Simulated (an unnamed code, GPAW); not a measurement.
# Ca3TiS (model structure): convergence and level of theory in optics, part 2 of 2

How far do the settings move the optical read-outs of Ca3TiS (model structure)? The structure is a model built here, which may or may not match a known phase. It was built so: All O replaced by S and Sn replaced by Ti in the Pm-3m structure of Ca3SnO. The cell is first relaxed with the unnamed code.

GPAW 26.7.0; DFT, PBE, plane-wave PAW (GPAW data sets), scalar-relativistic, RPA, optical limit.

So far. Step 7 (ALDA kernel): The centre of weight of the strongest loss peak goes from 11.7 to 11.5 eV. Step 7 (ALDA kernel): The Im ε (base run) has a distinct peak at 3.14 eV. 

## 8. One more variant

In this try the input is made faulty on purpose, to show what that does.

This step: DFT, PBE, plane-wave PAW (GPAW data sets), scalar-relativistic, RPA, optical limit (GPAW 26.7.0).

Contents of df.py:

```python
from gpaw.response.df import DielectricFunction

df = DielectricFunction('full.gpw', frequencies={'type': 'nonlinear', 'domega0': 0.03, 'omega2': 8},
                        ecut=50,
                        eta=0.1,
                        nbands=25,
                        rate=0.2,
                        txt='df.txt')
for direction in ['x']:
    df.get_dielectric_function(xc='RPA', direction=direction, filename=f'df_{direction}.csv')
```

Run with:

```
$ OMP_NUM_THREADS=1 python df.py
```

Numbers of over 12 decimals in the logs are rounded to 6 here.

What it wrote:

```text
Using integrator: PointIntegrator
NonLinearFrequencyDescriptor(from 0.000 to 58.017 eV, 484 points)
Nonperiodic BCs:  [False False False]
Using integrator: PointIntegrator
NonLinearFrequencyDescriptor(from 0.000 to 58.017 eV, 484 points)
Nonperiodic BCs:  [False False False]
Using integrator: PointIntegrator

Calculating chi0 body with:
    Ground state adapter containing:
    Number of spins: 1
    Number of kpoints: 216
    Number of irreducible kpoints: 20
    Number of completely occupied states: 21
    Number of partially occupied states: 29

    Linear response parametrization:
    q_c: [0.0, 0.0, 0.0]
    Number of frequency points: 484
    Planewave cutoff: 50.0
    Number of bands: 25
    Number of planewaves: 123
    Broadening (eta): 0.1

Integrating chi0 body.

Symmetries of q_c:
    Direct symmetries (Uq -> q): 48
    Indirect symmetries (TUq -> q): 0
In total 48 allowed symmetries.

20 groups of equivalent kpoints. 90.740741% reduction.

Integral kind: spectral function

Calculating chi0 optical extensions with:
    Ground state adapter containing:
    Number of spins: 1
    Number of kpoints: 216
    Number of irreducible kpoints: 20
    Number of completely occupied states: 21
    Number of partially occupied states: 29

    Linear response parametrization:
    Number of frequency points: 484
    Planewave cutoff: 50.0
    Number of bands: 25
    Number of planewaves: 123
    Broadening (eta): 0.1
Integrating chi0 head and wings.

Symmetries of q_c:
    Direct symmetries (Uq -> q): 48
    Indirect symmetries (TUq -> q): 0
In total 48 allowed symmetries.

20 groups of equivalent kpoints. 90.740741% reduction.

Integral kind: spectral function wings

Calculating drude chi0 with:
    Number of frequency points:484
    Plasma frequency decay rate: 0.2 eV

    Ground state adapter containing:
    Number of spins: 1
    Number of kpoints: 216
    Number of irreducible kpoints: 20
    Number of completely occupied states: 21
    Number of partially occupied states: 29

Symmetries of q_c:
    Direct symmetries (Uq -> q): 48
    Indirect symmetries (TUq -> q): 0
In total 48 allowed symmetries.

20 groups of equivalent kpoints. 90.740741% reduction.

Integral kind: intraband
Plasma frequency:
[[1.83+0.j 0.  +0.j 0.  +0.j]
 [0.  +0.j 1.83+0.j 0.  +0.j]
 [0.  +0.j 0.  +0.j 1.83+0.j]]
```

The run finished. A setting was moved off its sound value on purpose, so it serves as a test and not as the result.

The fault put into the input: too few bands in the response.

The base run's input doesn't have this fault.

Another loss peak is now the strongest, at 2.28 eV against 11.7 eV before.

The Im ε has structure finer than the step of the table below, so its rows give means over 0.5 eV, whole bins alone (the curve runs from 0.619 to 17.5 eV). Peaks (eV: height): sound run 3.14: 5.57; this run 4.24: 0.627, 4.65: 0.451.

The runs together. The Im ε by photon energy; means over each step:

```csv
photon energy (eV),sound run,this run
1.0,19.9,2.11
1.5,12.4,0.728
2.0,4.81,0.464
2.5,4.58,0.289
3.0,4.92,0.128
3.5,3.76,0.103
4.0,4.08,0.400
4.5,4.40,0.400
5.0,4.13,0.255
5.5,2.83,0.0357
6.0,1.50,0.0170
6.5,1.25,0.0111
7.0,1.58,0.00805
7.5,2.40,0.00617
8.0,1.81,0.00489
8.5,2.09,0.00397
9.0,1.50,0.00328
9.5,1.00,0.00275
10.0,0.741,0.00234
10.5,0.829,0.00201
11.0,0.682,0.00175
11.5,0.438,0.00154
12.0,0.315,0.00138
12.5,0.239,0.00133
13.0,0.264,0.00233
13.5,0.294,0.00535
14.0,0.203,0.00181
14.5,0.255,9.1e-4
15.0,0.230,7.6e-4
15.5,0.222,6.9e-4
16.0,0.205,6.3e-4
16.5,0.243,5.9e-4
17.0,0.245,5.6e-4
```

## 9. Local-field cutoff, 15 eV

The size of the dielectric matrix is changed.

Changes to df.py since step 8:

```diff
@@ -3,5 +3,5 @@
 df = DielectricFunction('full.gpw', frequencies={'type': 'nonlinear', 'domega0': 0.03, 'omega2': 8},
-                        ecut=50,
+                        ecut=15,
                         eta=0.1,
-                        nbands=25,
+                        nbands=75,
                         rate=0.2,
```

Run with:

```
$ OMP_NUM_THREADS=1 python df.py
```

What it wrote:

```text
Using integrator: PointIntegrator
NonLinearFrequencyDescriptor(from 0.000 to 77.231 eV, 516 points)
Nonperiodic BCs:  [False False False]
Using integrator: PointIntegrator
NonLinearFrequencyDescriptor(from 0.000 to 77.231 eV, 516 points)
Nonperiodic BCs:  [False False False]
Using integrator: PointIntegrator

Calculating chi0 body with:
    Ground state adapter containing:
    Number of spins: 1
    Number of kpoints: 216
    Number of irreducible kpoints: 20
    Number of completely occupied states: 21
    Number of partially occupied states: 29

[...]
Integral kind: spectral function wings

Calculating drude chi0 with:
    Number of frequency points:516
    Plasma frequency decay rate: 0.2 eV

    Ground state adapter containing:
    Number of spins: 1
    Number of kpoints: 216
    Number of irreducible kpoints: 20
    Number of completely occupied states: 21
    Number of partially occupied states: 29

Symmetries of q_c:
    Direct symmetries (Uq -> q): 48
    Indirect symmetries (TUq -> q): 0
In total 48 allowed symmetries.

20 groups of equivalent kpoints. 90.740741% reduction.

Integral kind: intraband
Plasma frequency:
[[1.83+0.j 0.  +0.j 0.  +0.j]
 [0.  +0.j 1.83+0.j 0.  +0.j]
 [0.  +0.j 0.  +0.j 1.83+0.j]]
```

This step gave:

| Property | Result |
| --- | --- |
| centre of weight of the strongest loss peak in the window | 11.24 eV |

The local-field cutoff is low, so local fields may not be converged.

The runs together. Table of Im ε by photon energy; read off at these points:

```
photon energy (eV)  base run  local-field cutoff, 15 eV
              1.00      19.4                       21.3
              1.21      19.8                       20.2
              1.50      12.6                       12.2
              2.00      4.74                       4.65
              2.50      4.75                       5.14
              3.00      4.73                       5.34
              3.14      5.57                       6.14
              3.50      3.47                       3.53
              4.00      4.04                       4.27
              4.50      4.67                       4.85
              4.89      4.82                       4.96
              5.00      4.41                       4.33
              5.50      2.89                       2.77
              6.00      1.43                       1.33
              6.50      1.25                       1.24
              7.00      1.58                       1.72
              7.50      2.79                       2.68
              8.00      1.69                       1.58
              8.50      2.23                       2.19
              9.00      1.52                       1.45
              9.50      1.01                      0.940
             10.00     0.730                      0.737
             10.50     0.894                      0.849
             11.00     0.652                      0.607
             11.50     0.402                      0.371
             12.00     0.279                      0.263
             12.50     0.252                      0.238
             13.00     0.253                      0.275
             13.50     0.306                      0.331
             14.00     0.194                      0.235
             14.50     0.267                      0.339
             15.00     0.223                      0.288
             15.50     0.230                      0.286
             16.00     0.198                      0.296
             16.50     0.243                      0.350
             17.00     0.233                      0.358
```

The centre of weight of the strongest loss peak goes from 11.7 to 11.2 eV.

## 10. The ladder

Missteps, static runs and runs along another axis are left out of this table.

Results by setting:

```csv
no.,run,centre of weight of the strongest loss peak in the window (eV)
1,"dielectric function, RPA",11.72
2,"carrier damping, 0.01 eV",11.72
3,ALDA kernel,11.55
4,"local-field cutoff, 15 eV",11.24
```

## 11. Results

| Item | Value |
| --- | --- |
| centre of weight of the strongest loss peak in the window, first axis | 11.7 eV |

What this shows: The centre of weight of the loss peak, missteps apart, moves most in “local-field cutoff, 15 eV” (-4 %) and “ALDA kernel” (-1 %). It changes by under 1 % in “carrier damping, 0.01 eV”. The carriers' damping of 0.2 eV is typed, not computed; it shapes the response at the lowest energies. The run has no spin polarisation; magnetic order or correlation, untested here, could change the spectrum. The curves end at 17 eV, about where the summed bands run out. The cell grew by 13 % in the relaxation, which can come from the guessed start or, where layers or molecules are weakly bound, from the missing dispersion term; a larger cell lowers ε. In this version of GPAW the matrix elements of the optical limit are incomplete, which can lower ε − 1 by up to a tenth where first-row anions or d states rule, and shift it by more in d metals. GPAW's carrier term has the form −ωp²/(ω + i·rate)², which damps like twice the rate and fails at low energy, so the curves leave the lowest energies out. In the base run the sum runs over mesh points 0.19 Å⁻¹ apart with no interpolation, so peaks are partly noise of the mesh, and the Drude plasma energy, a sum over the Fermi surface, isn't converged.

[Machine, clock and banner lines and Python warnings are left out of the logs.]

[Logs are printed without paths, hosts, clocks, repeated set-up lines and the standing remarks that a program may print on its own settings, such as how far it seeks lower states.]

[Hosts, paths, dates, database ids (printed as entryN), source tags and the programs' standing remarks are cut or masked in the printed files.]
